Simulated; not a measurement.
# Preparing K2TiF6 (P-3m1) as a host crystal, part 2 of 2

Aim: the runs on the perfect crystal K2TiF6 (P-3m1) that a defect calculation needs first.

Plane-wave PAW DFT, PBEsol; relaxation of the defect-free supercell in its symmetry (the session's first sound run).

So far: Starting point; Defect free supercell relaxed in its symmetry.

## (3) Defect free supercell relaxed from displaced atoms

This step: plane-wave PAW DFT, PBEsol; relaxation of the defect-free supercell from random displacements, a test of the host's stability.

Input file pristine.rattled/input.yaml:

```yaml
crystal:
  lattice:
    - [-8.5671013873, 4.9462182921, 4.6353978766]
    - [8.5671013873, -4.9462182921, 4.6353978766]
    - [2.8557004624, 4.9462182921, -4.6353978766]
  atoms:
    - { symbol: K, position: [0.1832393981, 0.0165727314, 0.5] }
    - { symbol: K, position: [0.1832393981, 0.5165727314, 0.0] }
    - { symbol: K, position: [0.6832393981, 0.0165727314, 0.0] }
    - { symbol: K, position: [0.6832393981, 0.5165727314, 0.5] }
    - { symbol: K, position: [0.3167606019, 0.4834272686, 0.5] }
    - { symbol: K, position: [0.3167606019, 0.9834272686, 0.0] }
    - { symbol: K, position: [0.8167606019, 0.4834272686, 0.0] }
    - { symbol: K, position: [0.8167606019, 0.9834272686, 0.5] }
    - { symbol: Ti, position: [0.0, 0.0, 0.0] }
    - { symbol: Ti, position: [0.0, 0.5, 0.5] }
    - { symbol: Ti, position: [0.5, 0.0, 0.5] }
    - { symbol: Ti, position: [0.5, 0.5, 0.0] }
    - { symbol: F, position: [0.4658126799, 0.0443482959, 0.735606848] }
    - { symbol: F, position: [0.4658126799, 0.5443482959, 0.235606848] }
    - { symbol: F, position: [0.9658126799, 0.0443482959, 0.235606848] }
    - { symbol: F, position: [0.9658126799, 0.5443482959, 0.735606848] }
    - { symbol: F, position: [0.4658126799, 0.3087414479, 0.0] }
    - { symbol: F, position: [0.4658126799, 0.8087414479, 0.5] }
    - { symbol: F, position: [0.9658126799, 0.3087414479, 0.5] }
    - { symbol: F, position: [0.9658126799, 0.8087414479, 0.0] }
    - { symbol: F, position: [0.230205832, 0.3087414479, 0.764393152] }
    - { symbol: F, position: [0.230205832, 0.8087414479, 0.264393152] }
    - { symbol: F, position: [0.730205832, 0.3087414479, 0.264393152] }
    - { symbol: F, position: [0.730205832, 0.8087414479, 0.764393152] }
    - { symbol: F, position: [0.269794168, 0.1912585521, 0.235606848] }
    - { symbol: F, position: [0.269794168, 0.6912585521, 0.735606848] }
    - { symbol: F, position: [0.769794168, 0.1912585521, 0.735606848] }
    - { symbol: F, position: [0.769794168, 0.6912585521, 0.235606848] }
    - { symbol: F, position: [0.0341873201, 0.4556517041, 0.264393152] }
    - { symbol: F, position: [0.0341873201, 0.9556517041, 0.764393152] }
    - { symbol: F, position: [0.5341873201, 0.4556517041, 0.764393152] }
    - { symbol: F, position: [0.5341873201, 0.9556517041, 0.264393152] }
    - { symbol: F, position: [0.0341873201, 0.1912585521, 0.0] }
    - { symbol: F, position: [0.0341873201, 0.6912585521, 0.5] }
    - { symbol: F, position: [0.5341873201, 0.1912585521, 0.5] }
    - { symbol: F, position: [0.5341873201, 0.6912585521, 0.0] }
basis:
  ecutwfc: 420
  xc_grid: 2
hamiltonian:
  xc: pbesol
kpoints:
  mp_grid: { grid: [1, 1, 1] }
scf:
  occupations: { method: fermi_dirac, width: 0.01 }
  max_iter: 100
  lower_state_search: "off"
output:
  forces: true
relax:
  f_tol: 0.015
  max_steps: 120
  random_displacement: { amplitude: 0.06, seed: 87 }
checkpoint:
  write: "../pristine.rattled.run"
  compress: false
  write_wavefunctions: false
  write_every: 100000
```

The run is started by

```bash
> dft run input.yaml --threads 4 --pin off --max-ram 9420MiB --backend cpu --events-out ev --progress --plain --runs-dir out
```

Numbers of over 12 decimals in the logs are rounded to 6 here.

Log:

```text
[...]
Crystal: 36 atoms, lattice volume = 523.797 Å³
Basis set: ecut = 420 eV, 10285 PW (Γ), exchange–correlation on 150×150×100 points (8 copies of the dense FFT grid, shifted against one another)
Bands: 180, of which v1, the nominal top of the filled ones, is band 144 counted from 1 (143 counted from 0)
Symmetry: 1 space group operations
k-points: 1
[...]
SCF iter   1: F=—  HF=-41284.648254 eV  |F-HF|=—  |Δ(HF+E_count)|=         —  Δρ=1.31e-2  dr2=6.12e-1  ethr=1.77e-3  ⟨swp⟩=6.0  Hψ=740  notcnv=0  defer=12
[...]
SCF iter   7: F=-41284.494861 eV  HF=-41284.494862 eV  |F-HF|=1.00e-6  |Δ(HF+E_count)|=   7.47e-6  Δρ=2.48e-5  dr2=2.45e-6  ethr=1.95e-9  ⟨swp⟩=4.0  Hψ=486  notcnv=0
SCF 1 converged in 7 iterations: F = -41284.494861 eV  dr2 = 2.45e-6
[...]
relax step   1: F+E_penalty+E_count = -41284.49486147 eV  Δ(F+E_penalty+E_count) = +0.000e0 eV  max|allowed force component| = 3.017e0 eV/Å  Δτ_max = 0.0000 Å  (7 SCF iters, dr2 threshold 5.63e-6 eV, accepted)
[... the SCF cycles and remarks between the steps are left out from here to the last step ...]
relax step   2: F+E_penalty+E_count = -41284.86597624 eV  Δ(F+E_penalty+E_count) = -3.711e-1 eV  max|allowed force component| = 1.097e0 eV/Å  Δτ_max = 0.1942 Å  (8 SCF iters, dr2 threshold 1.00e-4 eV, accepted)
relax step   3: F+E_penalty+E_count = -41285.07892487 eV  Δ(F+E_penalty+E_count) = -2.129e-1 eV  max|allowed force component| = 1.514e-1 eV/Å  Δτ_max = 0.1682 Å  (8 SCF iters, dr2 threshold 7.52e-5 eV, accepted)
relax step   4: F+E_penalty+E_count = -41285.09604874 eV  Δ(F+E_penalty+E_count) = -1.712e-2 eV  max|allowed force component| = 1.734e-2 eV/Å  Δτ_max = 0.0449 Å  (7 SCF iters, dr2 threshold 1.43e-6 eV, accepted)
SCF iter   1: F=—  HF=-41285.097690 eV  |F-HF|=—  |Δ(HF+E_count)|=         —  Δρ=1.16e-3  dr2=4.92e-3  ethr=2.53e-5  ⟨swp⟩=3.0  Hψ=305  notcnv=0  defer=24
[...]
SCF iter   7: F=-41285.096709 eV  HF=-41285.096709 eV  |F-HF|=7.38e-8  |Δ(HF+E_count)|=   4.12e-7  Δρ=3.70e-6  dr2=6.10e-8  ethr=3.47e-11  ⟨swp⟩=2.0  Hψ=571  notcnv=0
SCF 5 converged in 7 iterations: F = -41285.096709 eV  dr2 = 6.10e-8
relax step   5: F+E_penalty+E_count = -41285.09670932 eV  Δ(F+E_penalty+E_count) = -6.606e-4 eV  max|allowed force component| = 5.685e-3 eV/Å  Δτ_max = 0.0135 Å  (7 SCF iters, accepted)
SCF converged after 7 iterations
Free energy (F): -41285.096709 eV
[...]
Internal energy: -41285.096709 eV  (E = F + TS)
E sigma→0 (E₀):  -41285.096709 eV
Fermi energy:    4.110766 eV
[...]
--- Forces (eV/Å), atoms counted from 1 ---
  atom   1  K      0.00124798    -0.00042993    -0.00182462
  atom   2  K      0.00109821    -0.00019206    -0.00181493
  atom   3  K      0.00052234     0.00152595    -0.00146058
  atom   4  K      0.00112487     0.00027586    -0.00205792
  atom   5  K     -0.00088977     0.00007680     0.00140971
  atom   6  K     -0.00126640    -0.00027420     0.00235940
  atom   7  K     -0.00042785    -0.00060989     0.00217548
  atom   8  K     -0.00103171    -0.00000170     0.00093126
  atom   9  Ti    -0.00126306    -0.00016548     0.00011164
  atom  10  Ti    -0.00164964     0.00130306     0.00012295
  atom  11  Ti    -0.00054388    -0.00053174     0.00023821
  atom  12  Ti    -0.00054124    -0.00032324    -0.00026274
  atom  13  F      0.00082839     0.00172475     0.00568509
  atom  14  F      0.00051068     0.00363745     0.00362656
  atom  15  F     -0.00098616     0.00322478     0.00297562
  atom  16  F     -0.00085928     0.00176002     0.00522743
  atom  17  F     -0.00093241    -0.00118173    -0.00399132
  atom  18  F     -0.00160190    -0.00138068    -0.00343019
  atom  19  F     -0.00117662    -0.00302022    -0.00359856
  atom  20  F     -0.00183494    -0.00176382    -0.00366383
  atom  21  F     -0.00325533    -0.00064390     0.00027289
  atom  22  F     -0.00418879    -0.00161743    -0.00106358
  atom  23  F     -0.00461542    -0.00173636    -0.00178292
  atom  24  F     -0.00325385    -0.00017897     0.00016834
  atom  25  F      0.00359048     0.00051810    -0.00057294
  atom  26  F      0.00460789     0.00111385     0.00185425
  atom  27  F      0.00516409     0.00117650     0.00181640
  atom  28  F      0.00400861     0.00136443    -0.00101168
  atom  29  F      0.00084819    -0.00306092    -0.00440666
  atom  30  F      0.00104609    -0.00262173    -0.00459684
  atom  31  F      0.00049017    -0.00271979    -0.00459652
  atom  32  F     -0.00076643    -0.00267822    -0.00468318
  atom  33  F      0.00202909     0.00121624     0.00322585
  atom  34  F      0.00149869     0.00260485     0.00492715
  atom  35  F      0.00143932     0.00195380     0.00394970
  atom  36  F      0.00103925     0.00165714     0.00373361
  max |Σ_I F_I| component: 9.66e-6 eV/Å
--- Relaxed structure (5 steps of the walk, 5 accepted, 0 SCFs on fresh bases) ---
  F+E_penalty+E_count = -41285.09670932 eV   max|allowed force component| = 5.685e-3 eV/Å
  atoms:
    - { symbol: K, position: [0.182403, 0.015630, 0.499097] }
    - { symbol: K, position: [0.182277, 0.515469, -0.000920] }
    - { symbol: K, position: [0.682056, 0.015415, -0.001053] }
    - { symbol: K, position: [0.682375, 0.515695, 0.499065] }
    - { symbol: K, position: [0.315610, 0.481883, 0.499128] }
    - { symbol: K, position: [0.315459, 0.981736, -0.000631] }
    - { symbol: K, position: [0.815538, 0.481721, -0.000689] }
    - { symbol: K, position: [0.815728, 0.981980, 0.499146] }
    - { symbol: Ti, position: [-0.000797, -0.000988, -0.000889] }
    - { symbol: Ti, position: [-0.001367, 0.498415, 0.499262] }
    - { symbol: Ti, position: [0.498657, -0.001629, 0.499211] }
    - { symbol: Ti, position: [0.499223, 0.498962, -0.000981] }
    - { symbol: F, position: [0.464415, 0.043090, 0.734649] }
    - { symbol: F, position: [0.465007, 0.543836, 0.234421] }
    - { symbol: F, position: [0.965037, 0.044163, 0.234509] }
    - { symbol: F, position: [0.964457, 0.543371, 0.734726] }
    - { symbol: F, position: [0.464205, 0.307366, -0.000742] }
    - { symbol: F, position: [0.463291, 0.806508, 0.499078] }
    - { symbol: F, position: [0.963480, 0.306777, 0.499603] }
    - { symbol: F, position: [0.964086, 0.807431, -0.000428] }
    - { symbol: F, position: [0.229729, 0.308200, 0.762728] }
    - { symbol: F, position: [0.229196, 0.807819, 0.262978] }
    - { symbol: F, position: [0.729165, 0.307798, 0.263047] }
    - { symbol: F, position: [0.729732, 0.808359, 0.762832] }
    - { symbol: F, position: [0.268709, 0.189668, 0.235350] }
    - { symbol: F, position: [0.268093, 0.689024, 0.735481] }
    - { symbol: F, position: [0.768081, 0.188849, 0.735448] }
    - { symbol: F, position: [0.768736, 0.689727, 0.235248] }
    - { symbol: F, position: [0.032809, 0.453399, 0.263826] }
    - { symbol: F, position: [0.033393, 0.953935, 0.763689] }
    - { symbol: F, position: [0.533476, 0.454133, 0.763628] }
    - { symbol: F, position: [0.532908, 0.953616, 0.263808] }
    - { symbol: F, position: [0.034501, 0.190699, -0.001292] }
    - { symbol: F, position: [0.033706, 0.690008, 0.498934] }
    - { symbol: F, position: [0.533852, 0.190119, 0.499257] }
    - { symbol: F, position: [0.534253, 0.690565, -0.001226] }
```

Wall time 11 s (4 threads of Arm Neoverse V1, shared host); peak memory 0.68 GiB.

Relaxation path:

| step | energy less that of the first step (eV) | largest force component (eV/Å) |
| --- | --- | --- |
| 1 | 0.0000 | 3.0173 |
| 2 | -0.3711 | 1.0967 |
| 3 | -0.5841 | 0.1514 |
| 4 | -0.6012 | 0.0173 |
| 5 | -0.6018 | 0.0057 |

The atoms that moved most (Å, from the sites as typed, ahead of the random displacement, the mean shift of all atoms taken out):

| atom | dx | dy | dz | length |
| --- | --- | --- | --- | --- |
| F33 | -0.007 | 0.001 | 0.012 | 0.014 |
| F19 | 0.007 | -0.001 | -0.011 | 0.013 |
| F27 | -0.002 | 0.006 | -0.011 | 0.013 |
| F18 | 0.004 | -0.003 | -0.011 | 0.012 |
| F26 | 0.000 | 0.005 | -0.011 | 0.012 |
| F24 | 0.001 | -0.005 | 0.010 | 0.012 |
| F15 | 0.006 | -0.005 | 0.008 | 0.011 |
| F36 | -0.005 | 0.001 | 0.010 | 0.011 |

The relaxed structure:

```xyz
36
Lattice="-8.5671 4.9462 4.6354 8.5671 -4.9462 4.6354 2.8557 4.9462 -4.6354" Properties=species:S:1:pos:R:3 pbc="T T T"
K    -0.0035    3.2935   -1.3956
K     2.8519   -1.6526    3.2386
K    -5.7142    3.2921    3.2379
K    -0.0028    3.2929    3.2402
K     2.8498    1.6464    1.3830
K     5.7063   -3.2987    6.0159
K    -2.8618    1.6477    6.0165
K     2.8497    1.6466    6.0193
Ti   -0.0042   -0.0035   -0.0042
Ti    5.7074   -0.0026   -0.0103
Ti   -2.8604    4.9437   -0.0101
Ti   -0.0050   -0.0036    4.6315
F    -1.5116    5.7177   -1.0529
F     1.3448    0.7696    3.5898
F    -7.2195    5.7148    3.5910
F    -1.5093    5.7169    3.5836
F    -1.3458    0.7721    3.5800
F     4.3656    0.7709    3.5726
F    -4.1993    5.7193    3.5723
F    -1.3433    0.7727    8.2137
F     2.8504    3.3845   -1.0420
F     5.7081   -1.5613    3.5880
F    -2.8587    3.3853    3.5874
F     2.8520    3.3842    3.5936
F    -0.0051    1.5550    1.0338
F     5.7065    1.5558    1.0274
F    -2.8621    6.5027    1.0267
F    -0.0051    1.5544    5.6701
F     4.3566   -0.7754    1.0308
F    10.0672   -0.7758    1.0367
F     1.5010    4.1695    1.0382
F     4.3576   -0.7761    5.6678
F     1.3345   -0.7790    1.0499
F     7.0474   -0.7784    1.0419
F    -1.5191    4.1696    1.0416
F     1.3356   -0.7792    5.6832
```

The relaxation ends 17 meV an atom lower than the displaced start, with a largest force component of 0.0057 eV/Å.

## (4) Host on a dense mesh

This step: plane-wave PAW DFT, PBEsol; single point of the defect-free host, a test of the k-point sampling.

System of this step: K2TiF6 (P-3m1). The structure is trigonal, space group P-3m1 (No. 164). The conventional cell has a = 5.711 Å, b = 5.711 Å, c = 4.635 Å, α = 90.00°, β = 90.00°, γ = 120.00°. Nearest to K lie 12 F at 2.81 to 3.00 Å. Ti has 6 F at 1.87 Å nearest. F has 1 Ti at 1.87 Å and 4 K at 2.81 to 3.00 Å nearest. Farther neighbours and most contacts between anions are not listed.

Input file dense/input.yaml:

```yaml
crystal:
  lattice:
    - [5.7114009248, 0.0, 0.0]
    - [-2.8557004624, 4.9462182921, 0.0]
    - [0.0, 0.0, 4.6353978766]
  atoms:
    - { symbol: K, position: [0.3333333333, 0.6666666667, 0.6998121294] }
    - { symbol: K, position: [0.6666666667, 0.3333333333, 0.3001878706] }
    - { symbol: Ti, position: [0.0, 0.0, 0.0] }
    - { symbol: F, position: [0.3141424639, 0.157071232, 0.7745541278] }
    - { symbol: F, position: [0.842928768, 0.157071232, 0.7745541278] }
    - { symbol: F, position: [0.842928768, 0.6858575361, 0.7745541278] }
    - { symbol: F, position: [0.157071232, 0.3141424639, 0.2254458722] }
    - { symbol: F, position: [0.6858575361, 0.842928768, 0.2254458722] }
    - { symbol: F, position: [0.157071232, 0.842928768, 0.2254458722] }
basis:
  ecutwfc: 420
  xc_grid: 2
hamiltonian:
  xc: pbesol
kpoints:
  mp_grid: { grid: [6, 6, 6] }
scf:
  occupations: { method: fermi_dirac, width: 0.01 }
  max_iter: 100
  lower_state_search: "off"
checkpoint:
  write: "../dense.run"
  compress: false
  write_wavefunctions: false
  write_every: 100000
```

Log:

```text
[...]
Crystal: 9 atoms, lattice volume = 130.949 Å³
Basis set: ecut = 420 eV, 2607 PW (Γ), exchange–correlation on 80×80×64 points (8 copies of the dense FFT grid, shifted against one another)
Bands: 45, of which v1, the nominal top of the filled ones, is band 36 counted from 1 (35 counted from 0)
Symmetry: 12 space group operations
[...]
k-points: 34 of 216
[...]
SCF iter   1: F=—  HF=-10321.342898 eV  |F-HF|=—  |Δ(HF+E_count)|=         —  Δρ=1.34e-2  dr2=1.62e-1  ethr=1.77e-3  ⟨swp⟩=7.1  Hψ=6841  notcnv=0
[...]
SCF iter   3: F=—  HF=-10321.302442 eV  |F-HF|=—  |Δ(HF+E_count)|=   5.99e-3  Δρ=1.24e-3  dr2=1.59e-3  ethr=4.09e-5  ⟨swp⟩=3.0  Hψ=2301  notcnv=0  defer=55
automatic band count: iteration 3 solves 43 bands in place of 45: the levels show a gap, and the empty bands left out lie too high to hold charge; the band table lists the bands solved (type scf.n_extra_bands for more)
SCF iter   4: F=—  HF=-10321.302314 eV  |F-HF|=—  |Δ(HF+E_count)|=   1.29e-4  Δρ=4.22e-4  dr2=1.63e-4  ethr=2.21e-6  ⟨swp⟩=2.0  Hψ=2780  notcnv=0  defer=55
[...]
SCF iter   7: F=-10321.302316 eV  HF=-10321.302316 eV  |F-HF|=1.78e-8  |Δ(HF+E_count)|=   5.39e-8  Δρ=3.37e-6  dr2=1.47e-8  ethr=1.39e-10  ⟨swp⟩=3.0  Hψ=2994  notcnv=0
SCF 1 converged in 7 iterations: F = -10321.302316 eV  dr2 = 1.47e-8
[...]
SCF converged after 7 iterations
Free energy (F): -10321.302316 eV
[...]
Internal energy: -10321.302316 eV  (E = F + TS)
E sigma→0 (E₀):  -10321.302316 eV
Fermi energy:    4.116069 eV
[...]
```

Elapsed: 2.5 s, on 4 threads; peak memory 0.52 GiB.

The column dr2 measures how far the density is from self-consistency, as an energy; F and HF (Harris–Foulkes) agree once it is small.

## (5) Defect free supercell at the zone centre

The supercell is run at the zone centre, to see how far that sampling misses the dense mesh.

System of this step: K2TiF6 (P-3m1). The structure is trigonal, space group P-3m1 (No. 164). Conventional cell: a = 5.711 Å, b = 5.711 Å, c = 4.635 Å, α = 90.00°, β = 90.00°, γ = 120.00°. K has 12 F at 2.81 to 3.00 Å nearest. Ti has 6 F at 1.87 Å nearest. Nearest to F lie 1 Ti at 1.87 Å and 4 K at 2.81 to 3.00 Å. Nearest to F lie 1 Ti at 1.87 Å and 4 K at 2.81 to 3.00 Å. Farther neighbours and most contacts between anions are not listed.

pristine.sampling_gamma/input.yaml, as its differences from pristine.rattled/input.yaml of step 3:

```diff
@@ -53,10 +53,4 @@
   lower_state_search: "off"
-output:
-  forces: true
-relax:
-  f_tol: 0.015
-  max_steps: 120
-  random_displacement: { amplitude: 0.06, seed: 87 }
 checkpoint:
-  write: "../pristine.rattled.run"
+  write: "../pristine.sampling_gamma.run"
   compress: false
```

Log:

```text
[...]
Crystal: 36 atoms, lattice volume = 523.797 Å³
Basis set: ecut = 420 eV, 10285 PW (Γ), exchange–correlation on 150×150×100 points (8 copies of the dense FFT grid, shifted against one another)
Bands: 180, of which v1, the nominal top of the filled ones, is band 144 counted from 1 (143 counted from 0)
Symmetry: 16 space group operations
[...]
k-points: 1
[...]
SCF iter   1: F=—  HF=-41285.249922 eV  |F-HF|=—  |Δ(HF+E_count)|=         —  Δρ=1.31e-2  dr2=6.17e-1  ethr=1.77e-3  ⟨swp⟩=6.0  Hψ=749  notcnv=0  defer=4
[...]
SCF iter   8: F=-41285.096040 eV  HF=-41285.096040 eV  |F-HF|=1.76e-8  |Δ(HF+E_count)|=   9.66e-9  Δρ=3.02e-6  dr2=3.87e-8  ethr=3.47e-11  ⟨swp⟩=3.0  Hψ=389  notcnv=0
SCF 1 converged in 8 iterations: F = -41285.096040 eV  dr2 = 3.87e-8
[...]
SCF converged after 8 iterations
Free energy (F): -41285.096040 eV
[...]
Internal energy: -41285.096040 eV  (E = F + TS)
E sigma→0 (E₀):  -41285.096040 eV
Fermi energy:    4.109683 eV
[...]
```

Wall time 2.1 s (4 threads); peak memory 0.67 GiB.

## (6) What came out

| Property | Result |
| --- | --- |
| supercell relaxed in its symmetry less the displaced and relaxed one | 0.000 eV |
| energy an atom at the zone centre alone less that on the dense mesh | 0.003 eV |

Step 3: The energy fell by 0.602 eV from the randomly displaced start; against the sites as typed, F33 ends farthest off, by 0.01 Å, once the mean shift is taken out. The displaced cell ends within 0.01 eV of the symmetric one relaxed in its symmetry, so no lower structure shows in this supercell. All at zero temperature.

[Logs are printed without paths, hosts, clocks, repeated set-up lines and the standing remarks that a program may print on its own settings, such as how far it seeks lower states.]

[Hosts, paths, dates, database ids (printed as entryN), source tags and the programs' standing remarks are cut or masked in the printed files.]

[Runs of the host that timed out are not shown.]

[For some hosts the program warned that the k-mesh of the response run may be too coarse for force constants and the static dielectric constant; such warnings are not always shown.]
